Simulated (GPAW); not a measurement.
# A GW run on BaAlSiH (P3m1) in GPAW, with inputs changed

A base run on BaAlSiH (P3m1), then changed inputs.

Program: GPAW 26.7.0. Level of theory: LDA and many-body steps on it, plane waves. Results are calculated unless marked as measured.

**1. The structure**

It takes space group P3m1 (No. 156, trigonal). Conventional cell: a = 4.334 Å, b = 4.334 Å, c = 5.263 Å, α = 90.00°, β = 90.00°, γ = 120.00°. Nearest to Ba lie 3 H at 2.60 Å and 3 Si at 3.47 Å and 3 Al at 3.50 Å. Nearest to Al lie 1 H at 1.74 Å and 3 Si at 2.54 Å. Si has 3 Al at 2.54 Å and 3 H at 3.30 Å and 3 Ba at 3.47 Å nearest. Nearest to H lie 1 Al at 1.74 Å and 3 Ba at 2.60 Å. Farther neighbours are not listed.

As a file:

```
Ba Al Si H
1.0
     4.33423    0.00000    0.00000
    -2.16711    3.75355    0.00000
     0.00000    0.00000    5.26255
Ba Al Si H
1 1 1 1
Direct
  0.00000 0.00000 0.00044
  0.66667 0.33333 0.46525
  0.33333 0.66667 0.54231
  0.66667 0.33333 0.13491
```

The cell and positions are those that the Materials Project relaxed with its own functionals (PBE, PBE+U or r2SCAN), kept fixed. Spin-orbit coupling is left out unless a step names it.

**2. Base**

This step: GPAW 26.7.0; G0W0 on LDA, plane waves, PAW.

Now the one-shot GW correction: screening in the RPA, then the self-energy of the levels asked for.

run.py reads:

```python
import json
import numpy as np
from gpaw.mpi import world
from gpaw.response.g0w0 import G0W0

gw = G0W0('full.gpw',
    filename='gw',
    kpts=[0, 1, 2],
    bands=(7, 11),
    ecut=48,
    nbands=64,
    integrate_gamma='WS',
    ppa=True)
gw.calculate()
res = {mode: {k: v for k, v in r.items() if k != 'sigma_eskwn'}
       for mode, r in gw.all_results.items()}

if world.rank == 0:
    with open('result.json', 'w') as f:
        json.dump(res, f, default=lambda x: x.tolist())
```

Run with:

```console
> mpirun -n 4 gpaw python run.py
```

Numbers of over 12 decimals in the logs are rounded to 6 here.

What it wrote:

```text
Using integrator: PointIntegrator
FrequencyGridDescriptor(from 0.000+0.000j to 0.000+27.211j eV, 2 points)
Nonperiodic BCs:  [False False False]
Using integrator: PointIntegrator
FrequencyGridDescriptor(from 0.000+0.000j to 0.000+27.211j eV, 2 points)
Nonperiodic BCs:  [False False False]
  ___  _ _ _
 |   || | | |
 | | || | | |
 |__ ||_____|
 |___|

BZ k-points: Symmetries present (total): 6

  [... matrices ...]
18 k-points: 3 x 3 x 2 Monkhorst-Pack grid + [0.000000,0.000000,1/4]
6 k-points in the irreducible part of the Brillouin zone
       k-points in crystal coordinates                weights
   0:     0.00000000    0.00000000    0.00000000          1/18
   1:     0.00000000    0.00000000    0.50000000          1/18
   2:     0.33333333    0.00000000    0.00000000          6/18
   3:     0.33333333    0.00000000    0.50000000          6/18
   4:     0.33333333    0.33333333    0.00000000          2/18
   5:     0.33333333    0.33333333    0.50000000          2/18

Distributing spins, k-points and bands (1 x 3 x 4) over 4 processes
Number of blocks: 1

Quasi particle states:
k-points (IBZ indices): [0, 1, 2]
Band range: (7, 11)
  [... matrices ...]
Computational parameters:
Plane wave cut-off: 48 eV
Number of bands: 64
Coulomb cutoff: None
Broadening: 0.1 eV

fxc modes: GW
Kernel: RPA
Using Godby-Needs plasmon-pole approximation:
  Fitting energy: i*E0, E0 = 1.000 Hartree
Summing all q:

Calculating screened Coulomb potential
No Coulomb truncation
FrequencyGridDescriptor(from 0.000+0.000j to 0.000+27.211j eV, 2 points)
Removing empty qpoint cache files...

Calculating chi0 body with:
    Ground state adapter containing:
    Number of spins: 1
    Number of kpoints: 18
    Number of irreducible kpoints: 6
    Number of completely occupied states: 9
    Number of partially occupied states: 9
    Occupied states memory: 2.574921 M / cpu

    Linear response parametrization:
    q_c: [0.0, 0.0, 0.0]
    Number of frequency points: 2
    Planewave cutoff: 48.0
    Number of bands: 64
    Number of planewaves: 59
    Broadening (eta): 1e-06
    comm.size: 4
    kncomm.size: 4
    blockcomm.size: 1

    Memory estimate of potentially large arrays:
        chi0_wGG: 0.106232 M / cpu
Integrating chi0 body.

Symmetries of q_c:
    Direct symmetries (Uq -> q): 6
    Indirect symmetries (TUq -> q): 6
In total 12 allowed symmetries.

  [... matrices ...]
6 groups of equivalent kpoints. 66.666667% reduction.

Integral kind: response function
Integrating chi0 head and wings.

Symmetries of q_c:
    Direct symmetries (Uq -> q): 6
    Indirect symmetries (TUq -> q): 6
In total 12 allowed symmetries.

  [... matrices ...]
6 groups of equivalent kpoints. 66.666667% reduction.

Integral kind: response function wings

Calculating chi0 body with:
    Ground state adapter containing:
    Number of spins: 1
    Number of kpoints: 18
    Number of irreducible kpoints: 6
    Number of completely occupied states: 9
    Number of partially occupied states: 9
    Occupied states memory: 2.574921 M / cpu

[... the further q-points ...]

Results:
f:      Occupation numbers
eps:     KS-eigenvalues [eV]
vxc:     KS vxc [eV]
exx:     Exact exchange [eV]
sigma:   Self-energies [eV]
dsigma:  Self-energy derivatives
Z:       Renormalization factors
qp:      QP-energies [eV]

k-point 0 (0): (0.000, 0.000, 0.000)                GW
band       f     eps     vxc     exx   sigma  dsigma       Z      qp
                                                                   GW
   7   1.000   5.188 -11.702 -13.050   1.397  -0.298   0.770   5.226
   8   1.000   5.188 -11.702 -13.050   1.396  -0.298   0.770   5.225
   9   0.000   6.927 -11.301  -7.221  -3.454  -0.286   0.778   7.415
  10   0.000   8.779 -10.809  -6.124  -3.956  -0.288   0.776   9.344

k-point 1 (1): (0.000, 0.000, 0.500)                GW
band       f     eps     vxc     exx   sigma  dsigma       Z      qp
                                                                   GW
   7   1.000   5.535 -12.038 -13.420   1.429  -0.299   0.770   5.571
   8   1.000   5.677 -11.155 -12.237   1.111  -0.296   0.771   5.699
[...]
k-point 2 (2): (0.333, 0.000, 0.000)                GW
band       f     eps     vxc     exx   sigma  dsigma       Z      qp
                                                                   GW
[...]
8   1.000   5.087 -10.659 -11.466   0.890  -0.294   0.773   5.151
   9   0.000   6.744 -10.383  -6.626  -3.240  -0.278   0.783   7.148
  10   0.000   8.035 -10.727  -6.322  -3.765  -0.275   0.784   8.536
```

Run time: 12 s. Hardware: 4 MPI ranks of Arm Neoverse V1, shared host; peak memory 1.4 GiB; 46 s of CPU time.

This step gave:

| Item | Value |
| --- | --- |
| G0W0 gap on the points computed | 1.449 eV |
| least direct G0W0 gap on the computed points | 1.997 eV |
| Z at the valence top | 0.7713 |
| Z at the conduction bottom | 0.7825 |
| starting gap on the mesh | 1.067 eV |
| k of the valence top | 0, 0, 0.5 |
| k of the conduction bottom | 0.3333, 0, 0 |

The gap on the mesh goes from 1.07 eV to 1.45 eV, a correction of +0.38 eV.

**3. Treatment of q = 0**

Changes to run.py since step 2:

```diff
@@ -9,5 +9,5 @@
     bands=(7, 11),
-    ecut=48,
-    nbands=64,
-    integrate_gamma='WS',
+    ecut=64,
+    nbands=99,
+    integrate_gamma='1BZ',
     ppa=True)
```

Run with:

```console
> mpirun -n 4 gpaw python run.py
```

What it wrote:

```text
Using integrator: PointIntegrator
FrequencyGridDescriptor(from 0.000+0.000j to 0.000+27.211j eV, 2 points)
Nonperiodic BCs:  [False False False]
Using integrator: PointIntegrator
FrequencyGridDescriptor(from 0.000+0.000j to 0.000+27.211j eV, 2 points)
Nonperiodic BCs:  [False False False]
  ___  _ _ _
 |   || | | |
 | | || | | |
 |__ ||_____|
 |___|

BZ k-points: Symmetries present (total): 6

  [... matrices ...]
18 k-points: 3 x 3 x 2 Monkhorst-Pack grid + [0.000000,0.000000,1/4]
6 k-points in the irreducible part of the Brillouin zone
       k-points in crystal coordinates                weights
   0:     0.00000000    0.00000000    0.00000000          1/18
   1:     0.00000000    0.00000000    0.50000000          1/18
   2:     0.33333333    0.00000000    0.00000000          6/18
   3:     0.33333333    0.00000000    0.50000000          6/18
   4:     0.33333333    0.33333333    0.00000000          2/18
   5:     0.33333333    0.33333333    0.50000000          2/18

Distributing spins, k-points and bands (1 x 3 x 4) over 4 processes
Number of blocks: 1

Quasi particle states:
k-points (IBZ indices): [0, 1, 2]
Band range: (7, 11)
  [... matrices ...]
Computational parameters:
Plane wave cut-off: 64 eV
Number of bands: 99
Coulomb cutoff: None
Broadening: 0.1 eV

fxc modes: GW
Kernel: RPA
Using Godby-Needs plasmon-pole approximation:
  Fitting energy: i*E0, E0 = 1.000 Hartree
Summing all q:

Calculating screened Coulomb potential
No Coulomb truncation
FrequencyGridDescriptor(from 0.000+0.000j to 0.000+27.211j eV, 2 points)
Removing empty qpoint cache files...

Calculating chi0 body with:
    Ground state adapter containing:
    Number of spins: 1
    Number of kpoints: 18
    Number of irreducible kpoints: 6
    Number of completely occupied states: 9
[...]
blockcomm.size: 1

    Memory estimate of potentially large arrays:
        chi0_wGG: 0.287140 M / cpu
Integrating chi0 body.

Symmetries of q_c:
    Direct symmetries (Uq -> q): 6
    Indirect symmetries (TUq -> q): 6
In total 12 allowed symmetries.

  [... matrices ...]
6 groups of equivalent kpoints. 66.666667% reduction.

Integral kind: response function
Integrating chi0 head and wings.

Symmetries of q_c:
    Direct symmetries (Uq -> q): 6
    Indirect symmetries (TUq -> q): 6
In total 12 allowed symmetries.

  [... matrices ...]
6 groups of equivalent kpoints. 66.666667% reduction.

Integral kind: response function wings

Calculating chi0 body with:
    Ground state adapter containing:
    Number of spins: 1
    Number of kpoints: 18
    Number of irreducible kpoints: 6
    Number of completely occupied states: 9
    Number of partially occupied states: 9
    Occupied states memory: 2.574921 M / cpu

[... the further q-points ...]

Results:
f:      Occupation numbers
eps:     KS-eigenvalues [eV]
vxc:     KS vxc [eV]
exx:     Exact exchange [eV]
sigma:   Self-energies [eV]
dsigma:  Self-energy derivatives
Z:       Renormalization factors
qp:      QP-energies [eV]

k-point 0 (0): (0.000, 0.000, 0.000)                GW
band       f     eps     vxc     exx   sigma  dsigma       Z      qp
                                                                   GW
   7   1.000   5.188 -11.702 -13.050   1.142  -0.304   0.767   5.031
   8   1.000   5.188 -11.702 -13.050   1.137  -0.305   0.767   5.026
   9   0.000   6.927 -11.301  -7.221  -3.702  -0.291   0.774   7.220
[...]
k-point 1 (1): (0.000, 0.000, 0.500)                GW
band       f     eps     vxc     exx   sigma  dsigma       Z      qp
                                                                   GW
[...]
k-point 2 (2): (0.333, 0.000, 0.000)                GW
band       f     eps     vxc     exx   sigma  dsigma       Z      qp
                                                                   GW
[...]
9   0.000   6.744 -10.383  -6.626  -3.477  -0.283   0.779   6.962
  10   0.000   8.035 -10.727  -6.322  -4.017  -0.280   0.781   8.337
```

The job ended after 2.5 min (4 MPI ranks; peak memory 1.5 GiB; 10 min of CPU time).

This step gave:

```
G0W0 gap on the points computed              : 1.450 eV
least direct G0W0 gap on the computed points : 1.969 eV
Z at the valence top                         : 0.7669
Z at the conduction bottom                   : 0.7791
starting gap on the mesh                     : 1.067 eV
k of the valence top                         : 0, 0, 0.5
k of the conduction bottom                   : 0.3333, 0, 0
```

Against G0W0 in GPAW (3×3×2 mesh, 64 bands, screening to 48 eV, Godby-Needs plasmon pole), the gap moves by +0.001 eV.

**4. No empty band in the sums**

Changes to run.py since step 3:

```diff
@@ -10,4 +10,4 @@
     ecut=64,
-    nbands=99,
-    integrate_gamma='1BZ',
+    nbands=9,
+    integrate_gamma='WS',
     ppa=True)
```

Run with:

```console
> mpirun -n 4 gpaw python run.py
```

What it wrote:

```text
Using integrator: PointIntegrator
FrequencyGridDescriptor(from 0.000+0.000j to 0.000+27.211j eV, 2 points)
Nonperiodic BCs:  [False False False]
Using integrator: PointIntegrator
FrequencyGridDescriptor(from 0.000+0.000j to 0.000+27.211j eV, 2 points)
Nonperiodic BCs:  [False False False]
  ___  _ _ _
 |   || | | |
 | | || | | |
 |__ ||_____|
 |___|

BZ k-points: Symmetries present (total): 6

  [... matrices ...]
18 k-points: 3 x 3 x 2 Monkhorst-Pack grid + [0.000000,0.000000,1/4]
6 k-points in the irreducible part of the Brillouin zone
       k-points in crystal coordinates                weights
   0:     0.00000000    0.00000000    0.00000000          1/18
   1:     0.00000000    0.00000000    0.50000000          1/18
   2:     0.33333333    0.00000000    0.00000000          6/18
   3:     0.33333333    0.00000000    0.50000000          6/18
   4:     0.33333333    0.33333333    0.00000000          2/18
   5:     0.33333333    0.33333333    0.50000000          2/18

Distributing spins, k-points and bands (1 x 3 x 4) over 4 processes
Number of blocks: 1

Quasi particle states:
k-points (IBZ indices): [0, 1, 2]
Band range: (7, 11)
  [... matrices ...]
Computational parameters:
Plane wave cut-off: 64 eV
Number of bands: 9
Coulomb cutoff: None
Broadening: 0.1 eV

fxc modes: GW
Kernel: RPA
Using Godby-Needs plasmon-pole approximation:
  Fitting energy: i*E0, E0 = 1.000 Hartree
Summing all q:

Calculating screened Coulomb potential
No Coulomb truncation
FrequencyGridDescriptor(from 0.000+0.000j to 0.000+27.211j eV, 2 points)
Removing empty qpoint cache files...

Calculating chi0 body with:
    Ground state adapter containing:
    Number of spins: 1
    Number of kpoints: 18
    Number of irreducible kpoints: 6
    Number of completely occupied states: 9
[...]
blockcomm.size: 1

    Memory estimate of potentially large arrays:
        chi0_wGG: 0.287140 M / cpu
Integrating chi0 body.

Symmetries of q_c:
    Direct symmetries (Uq -> q): 6
    Indirect symmetries (TUq -> q): 6
In total 12 allowed symmetries.

  [... matrices ...]
6 groups of equivalent kpoints. 66.666667% reduction.

Integral kind: response function
Integrating chi0 head and wings.

Symmetries of q_c:
    Direct symmetries (Uq -> q): 6
    Indirect symmetries (TUq -> q): 6
In total 12 allowed symmetries.

  [... matrices ...]
6 groups of equivalent kpoints. 66.666667% reduction.

Integral kind: response function wings

Calculating chi0 body with:
    Ground state adapter containing:
    Number of spins: 1
    Number of kpoints: 18
    Number of irreducible kpoints: 6
    Number of completely occupied states: 9
    Number of partially occupied states: 9
    Occupied states memory: 2.574921 M / cpu

[... the further q-points ...]

Results:
f:      Occupation numbers
eps:     KS-eigenvalues [eV]
vxc:     KS vxc [eV]
exx:     Exact exchange [eV]
sigma:   Self-energies [eV]
dsigma:  Self-energy derivatives
Z:       Renormalization factors
qp:      QP-energies [eV]

k-point 0 (0): (0.000, 0.000, 0.000)                GW
band       f     eps     vxc     exx   sigma  dsigma       Z      qp
                                                                   GW
   7   1.000   5.188 -11.702 -13.050     nan     nan     nan     nan
   8   1.000   5.188 -11.702 -13.050     nan     nan     nan     nan
   9   0.000   6.927 -11.301  -7.221     nan     nan     nan     nan
[...]
k-point 1 (1): (0.000, 0.000, 0.500)                GW
band       f     eps     vxc     exx   sigma  dsigma       Z      qp
                                                                   GW
[...]
k-point 2 (2): (0.333, 0.000, 0.000)                GW
band       f     eps     vxc     exx   sigma  dsigma       Z      qp
                                                                   GW
[...]
9   0.000   6.744 -10.383  -6.626     nan     nan     nan     nan
  10   0.000   8.035 -10.727  -6.322     nan     nan     nan     nan
```

Elapsed: 7.6 s, on 4 MPI ranks; peak memory 1.2 GiB; 30 s of CPU time.

The run ended normally, though the input holds a fault or crude settings.

The fault put into this input: no empty band in the sums.

**5. The runs together**

Times are wall times on 4 MPI ranks of Arm Neoverse V1, shared host, good to a factor of about two.

```tsv
run	mesh	bands	screening cutoff (eV)	DFT gap (eV)	gap on the mesh (eV)	direct (eV)	time
base	3×3×2	64	48	1.067	1.449	1.997	12 s
treatment of q = 0	3×3×2	99	64	1.067	1.450	1.969	2.5 min
```

**6. Results**

| Item | Value |
| --- | --- |
| base | 1.449 eV |
| treatment of q = 0 | 1.450 eV |
| known limits | not at the basis limit; no spin-orbit coupling; coarse k mesh |

In words: Treatment of q = 0: +0.001 eV against base (keys changed: ecut_chi, nbands and integrate_gamma; the shift is their joint effect). Bands and cutoff are finite, so the gap is not at the basis limit. The miss can reach some tenths of an eV and take either sign; the mesh is an error of its own. These stock PAW sets were not made for GW. In the G0W0 runs levels were corrected at 3 k points alone, so a gap called «on the mesh» is the least over those, and an edge elsewhere would be missed. A denser mesh or path gives a starting gap of 0.69 eV: the GW mesh misses a band edge, so its gaps are not the fundamental one. The 3×3×2 mesh is coarse for this cell, which bears on the long-range parts of exchange and screening. The many-body steps are scalar-relativistic: spin-orbit coupling is not in them.

[Paths, hosts, dates, memory and timing lines, banners, echoed tables and standing remarks are left out of the program output.]

[Logs are printed without paths, hosts, clocks, repeated set-up lines and the standing remarks that a program may print on its own settings, such as how far it seeks lower states.]

[Runs of the session that timed out or met a known fault of the program may be left out.]

[Hosts, paths, dates, database ids (printed as entryN), source tags and the programs' standing remarks are cut or masked in the printed files.]
